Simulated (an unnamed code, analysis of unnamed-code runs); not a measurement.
# V_Si-P_Si in Si (Fd-3m), charge −1, part 2 of 2

How does the lattice of Si (Fd-3m) respond to V_Si-P_Si at charge −1, and which states lie at the filling edge? The model is a cell of 64 host atoms with 1 site emptied and 1 P put on a site of the host.

unnamed code; plane-wave PAW DFT, r2SCAN; relaxation and single points of a defect supercell at fixed charge in a uniform background.

So far: The starting structure; Relaxing the atoms, r2SCAN.

### 3. Single point

Level of this step: plane-wave PAW DFT, r2SCAN; single point of a charged defect supercell on the structure relaxed with r2SCAN (unnamed code).

The relaxed structure is kept and the sampling changed to a 2×2×2 shifted mesh. This run also reports how far each state near the gap is spread.

The sampling is now a 2×2×2 shifted mesh.

Input file qm1.point/input.yaml:

```yaml
crystal:
  checkpoint: "../qm1.relax_smeared.run"
  host: checkpoint
total_charge: -1
basis:
  ecutwfc: 500
  xc_grid: 2
hamiltonian:
  xc: r2scan
kpoints:
  mp_grid: { grid: [2, 2, 2], shift: [0.5, 0.5, 0.5] }
scf:
  occupations: { method: fermi_dirac, width: 0.01 }
  max_iter: 80
output:
  forces: true
  eigenvalues: true
  charged_corrections:
    epsilon: 13.23
    static_epsilon: 13.23
    defect_position: [0.5, 0.5, 0.5]
  eigenstates: { localisation: true }
  populations: true
  band_densities: [{ bands: [v1, v1] }, { bands: [c1, c1] }]
  write_density: true
  write_potential: true
  volumetric_format: npy
  elf: true
checkpoint:
  read: "../qm1.relax_smeared.run"
  write: "../qm1.point.run"
  compress: false
  write_wavefunctions: false
  write_every: 100000
```

Command:

```
> dft run input.yaml --threads 4 --pin off --max-ram 7536MiB --backend cpu --events-out ev --progress --plain --runs-dir out
```

Numbers of over 12 decimals in the logs are rounded to 6 here.

The log of the run:

```text
[...]
crystal.checkpoint: the structure is that of <dir>, a `relax` run, at its step 14: its result, under r2scan at a charge of -1 e; 63 atoms read, 0 with a starting moment; crystal.structure_sha256 for this input is
[...]
Crystal: 63 atoms, lattice volume = 1290.932 Å³
Basis set: ecut = 500 eV, 32795 PW (Γ), exchange–correlation on 160×160×160 points (8 copies of the dense FFT grid, shifted against one another)
Bands: 190, of which v1, the nominal top of the filled ones, is band 127 counted from 1 (126 counted from 0)
Symmetry: 1 space group operations
[...]
k-points: 4 of 8 (time reversal used)
[...]
SCF iter   8: F=-40371.802216 eV  HF=-40371.802216 eV  |F-HF|=1.79e-8  |Δ(HF+E_count)|=   1.08e-7  Δρ=1.18e-6  dr2=4.64e-8  dr2_τ=5.21e-10  ethr=3.94e-11  ⟨swp⟩=14.8  Hψ=6785  notcnv=0
SCF 1 converged in 8 iterations: F = -40371.802216 eV  dr2 = 4.64e-8
[...]
SCF converged after 8 iterations
Free energy (F): -40371.802216 eV
[...]
Internal energy: -40371.802076 eV  (E = F + TS)
E sigma→0 (E₀):  -40371.802146 eV
Entropy (-TS):   -0.000140 eV (-0.002 meV/atom)
Fermi energy:    6.571139 eV
[...]
--- Forces (eV/Å), atoms counted from 1 ---
  atom   1  Si     0.03873278    -0.00889708     0.00927297
  atom   2  Si    -0.07035442    -0.00572082     0.00814136
  [... 13 atoms left out ...]
  atom  16  P      0.21869457     0.18939981    -0.18936455
  [... 6 atoms left out ...]
  atom  23  Si     0.31458934    -0.25866075     0.25583697
  [... 10 atoms left out ...]
  atom  34  Si     0.15311828     0.00281061    -0.02798192
  [... 3 atoms left out ...]
  atom  38  Si    -0.31104301    -0.15932314    -0.02733621
  [... 5 atoms left out ...]
  atom  44  Si     0.13219207     0.02468938    -0.17842267
  [... 6 atoms left out ...]
  atom  51  Si     0.08175591    -0.12090876    -0.03828988
  [... 5 atoms left out ...]
  atom  57  Si     0.15248967     0.02790212    -0.00281585
  atom  58  Si     0.13232967     0.17922041    -0.02358676
  atom  59  Si     0.08247466     0.03844305     0.12250275
  atom  60  Si    -0.31003282     0.02738739     0.15849472
  [... 3 atoms left out ...]
  max |Σ_I F_I| component: 2.91e-3 eV/Å
--- Charged-cell corrections in eV (Makov–Payne, q = -1.000 e, ε = 13.230) ---
[...]
E_corr1          = +0.141807  (monopole, q²α_M/2εL)
[...]
--- Band table (eV) ---
[...]
[... further k-points left out ...]
--- Löwdin populations: 63 sites ---
  site symbol       q [e]
     0     Si      3.9719
     1     Si      3.9711
  [... 13 atoms left out ...]
    15      P      5.1711
  [... 6 atoms left out ...]
    22     Si      4.1640
  [... 10 atoms left out ...]
    33     Si      3.9748
  [... 3 atoms left out ...]
    37     Si      3.9809
  [... 5 atoms left out ...]
    43     Si      3.9788
  [... 6 atoms left out ...]
    50     Si      3.9752
  [... 5 atoms left out ...]
    56     Si      3.9748
    57     Si      3.9788
    58     Si      3.9752
    59     Si      3.9809
  [... 3 atoms left out ...]
  spilling = 0.010283 (of n_electrons = 254.000000)
--- Band densities, each state counted as filled ---
  window                                       electrons  max residual (eV)  cut levels
  bands: [v1, v1]                               2.000000             2.2e-9           0
  bands: [c1, c1]                               2.000000             1.1e-4           0
```

It took 59 s on 4 threads of INTEL XEON PLATINUM 8581C at 2.10GHz (Emerald Rapids), shared host; peak memory 6 GiB.

Under r2SCAN at a 2×2×2 shifted mesh the largest force component on this structure is 0.31 eV/Å, so it isn't at rest in these settings.

States next to the filling edge at the first k-point, on the run's own zero (eigenstates.tsv). The participation number counts the atoms that a state is spread over, of 63; bands count from 0.

| spin | band | energy (eV) | occupation | participation | largest share on | share |
| --- | --- | --- | --- | --- | --- | --- |
| both | 121 | 4.949 | 2.00 | 45.2 | Si1 | 0.05 |
| both | 122 | 5.088 | 2.00 | 54.4 | Si50 | 0.03 |
| both | 123 | 5.272 | 2.00 | 32.6 | P16 | 0.11 |
| both | 124 | 5.490 | 2.00 | 54.3 | Si23 | 0.03 |
| both | 125 | 5.646 | 2.00 | 45.9 | Si60 | 0.07 |
| both | 126 | 6.347 | 2.00 | 13.3 | Si23 | 0.22 |
| both | 127 | 6.641 | 0.00 | 15.2 | Si38 | 0.15 |
| both | 128 | 7.017 | 0.00 | 61.4 | Si26 | 0.02 |
| both | 129 | 7.055 | 0.00 | 61.9 | Si47 | 0.02 |
| both | 130 | 7.145 | 0.00 | 59.8 | Si5 | 0.03 |
| both | 131 | 7.490 | 0.00 | 57.2 | Si42 | 0.03 |

Under r2SCAN at the first k-point of a 2×2×2 shifted mesh, the highest filled state is spread over 13 of 63 atoms, and the lowest empty one, 0.29 eV above it, is spread over 15 of 63 atoms.

Löwdin populations of the atoms near the centre, and their excess over far atoms of the same element, which can also hold differences between inequivalent host sites (the log counts sites from 0):

| atom | distance from the centre (Å) | electrons | excess |
| --- | --- | --- | --- |
| Si60 | 1.98 | 3.981 | 0.007 |
| Si38 | 1.98 | 3.981 | 0.007 |
| P16 | 2.41 | 5.171 | - |
| Si23 | 2.41 | 4.164 | 0.190 |
| Si34 | 3.56 | 3.975 | 0.001 |
| Si57 | 3.56 | 3.975 | 0.001 |
| Si44 | 3.77 | 3.979 | 0.005 |
| Si58 | 3.77 | 3.979 | 0.005 |

Smooth density of the highest filled band in the ac plane at fractional y = 0.500, through the centre, with atoms of Si within 0.45 Å of it.

Ten steps, logarithmic in the rise over the least value, from '0' (0.00 × 1e-2 Å⁻³) to '9' (4.12 × 1e-2 Å⁻³), each cell a mean:
```
3443200000000000111100011233442
2333100000000001121110123345543
2211111110001000011111123455543
1001233210111000000111234555432
1001233211111000000123234444321
0000122101110000001245423332211
0000011111100112222356543211000
0001112221112233444456665321000
0011112211123344566655554321100
0111111111233334577764222111110
0111001123344323467875310001111
0000000134566542257776420000110
0000000145788865356776420000000
0001110136899987567776420000000
0001222126899987666664211111100
0001234314689987655432222211000
0000134432356765432111222210000
1123333333212343321122211111000
1345676424420011111223212332100
1356787622331000011222123432100
1246777520221100011111112332111
3334665420011100001110001111234
4432333210000100000000000002345
3443111100000000000000000112333
```
Columns run along a (10.9 Å), rows up along c (10.9 Å). Atoms in or near the plane, at fractional coordinates: Si at (0.99, 0.00), Si at (0.25, 0.25), Si at (0.00, 0.50), Si at (0.25, 0.75), Si at (0.50, 0.00), Si at (0.75, 0.25), Si at (0.75, 0.74).

Smooth density of the lowest empty band in the ac plane at fractional y = 0.500, through the centre, with atoms of Si within 0.45 Å of it.

Ten steps, logarithmic in the rise over the least value, from '0' (0.00 × 1e-2 Å⁻³) to '9' (4.48 × 1e-2 Å⁻³), each cell a mean:
```
2333221000000110000000011113453
4443321000011221001100122323344
3343321001112211011110134543323
2232211121111110012221246665321
1111111221101110012333246665321
1110011110000111111244324543211
1101122112111122233345433211101
1111122222211234566554455432111
1111111111111245788875334433221
0011110000001246789986212233221
0011000000011235678876311112221
0000000001233322346665321000000
0000000002345544567775321111110
0111110012456666789986421222221
0111111112456667899986323333221
0111112333445666788874135443211
1111112344333445566542245431100
1112232223211223333233322211111
1123455322211111111234324554321
1123455431221111012233135665431
2223444421222211011221035665421
4433232211122221001110024444212
4543211100011221000000012222223
2343211000000110000000001112442
```
Columns run along a (10.9 Å), rows up along c (10.9 Å). Atoms in or near the plane, at fractional coordinates: Si at (0.99, 0.00), Si at (0.25, 0.25), Si at (0.00, 0.50), Si at (0.25, 0.75), Si at (0.50, 0.00), Si at (0.75, 0.25), Si at (0.75, 0.74).

Electrostatic potential energy in the ac plane at fractional y = 0.500, through the centre, with atoms of Si within 0.45 Å of it. With pseudopotentials it is smooth inside the atoms' cores, unlike the true potential.

Ten even steps from '0' (-50 eV) to '9' (10 eV), each cell a mean:
```
0279999999999620048999999999730
5789999999999875679999999999875
9999999999999999999999999999999
9999998888999999999999888999999
9999985335899999999987535799999
9999972002799999999984001589999
9999973003799999999985001589999
9999987667899999999987545899999
9999999999999999999889889999999
8899999999999999998889999999988
2479999999999999999889999999863
0158999999999999999999999999730
0268999999999999999999999999841
5789999999999999998888999999976
9999999999999999998888999999999
9999998888999999999888878899999
9999985335899999999987323689999
9999962002799999999985000489999
9999973003799999999986201589999
9999987667899999999998766899999
9999999999999999999999999999999
8899999999999988889999999999988
3589999999999742368999999999863
0269999999998610037999999999720
```
Columns run along a (10.9 Å; values clipped at the 3rd and 97th percentile), rows up along c (10.9 Å). Atoms in or near the plane, at fractional coordinates: Si at (0.99, 0.00), Si at (0.25, 0.25), Si at (0.00, 0.50), Si at (0.25, 0.75), Si at (0.50, 0.00), Si at (0.75, 0.25), Si at (0.75, 0.74).

From the caveats of place-levels on the r2SCAN run of this state at a 2×2×2 shifted mesh, each cut to its opening words:

- charge −1: how wide its charge is, is not read beside other atoms or cores, and a band state would take no correction
- charge −1: its displacements don't fall off away from the defect: farther atoms stand 0.044 Å off the host's places

### 4. What came out

- charge: −1
- total moment: none, the run has no spin polarisation
- energy gained in the first finished relaxation of this state as set up: 1.35 eV, from the randomly displaced start
- largest displacement from the ideal sites: 0.51 Å
- atoms nearest to the centre: Si 1.98, Si 1.98, P 2.41, Si 2.41, Si 3.56, Si 3.56 Å
- highest filled state at the first k-point: spread over 13 of 63 atoms
- lowest empty state at the first k-point: 0.29 eV above it, spread over 15 of 63 atoms

What this shows: At charge −1 the cell relaxes by 1.35 eV from its start (a figure that depends in part on that start) in its first finished relaxation; after the last one (r2SCAN) atoms stand up to 0.51 Å from the ideal sites; at the first k-point the highest filled state is spread over 13 of 63 atoms and the lowest empty one lies 0.29 eV above it. place-levels (r2SCAN) holds charge −1 at 0 μB, and puts (0/−1) at 0.65 eV above the valence top, with a gap of 0.77 eV. The energy fell by 1.351 eV from the randomly displaced start; against the sites as typed, Si60 ends farthest off, by 0.51 Å, once the mean shift is taken out. Against a neutral run at the same places, place-levels reads the difference in charge as wide (1.97 Å where it is widest against the cell, wide from 1.89 Å); the carrier so read can be that of either run. Filled and empty levels lie under 1 eV apart, and no spin-polarised run was made, so a triplet could lie lower. Limits: r2SCAN makes the gap too small and tends to spread out bound carriers; force components of up to 0.31 eV/Å remain in a run at the final settings.

[Logs are printed without paths, hosts, clocks, repeated set-up lines and the standing remarks that a program may print on its own settings, such as how far it seeks lower states.]

[Hosts, paths, dates, database ids (printed as entryN), source tags and the programs' standing remarks are cut or masked in the printed files.]

[A defect's name tells the site on which it was built; relaxed atoms can leave that site.]

[For some hosts the program warned that the k-mesh of the response run may be too coarse for force constants and the static dielectric constant; such warnings are not shown here.]
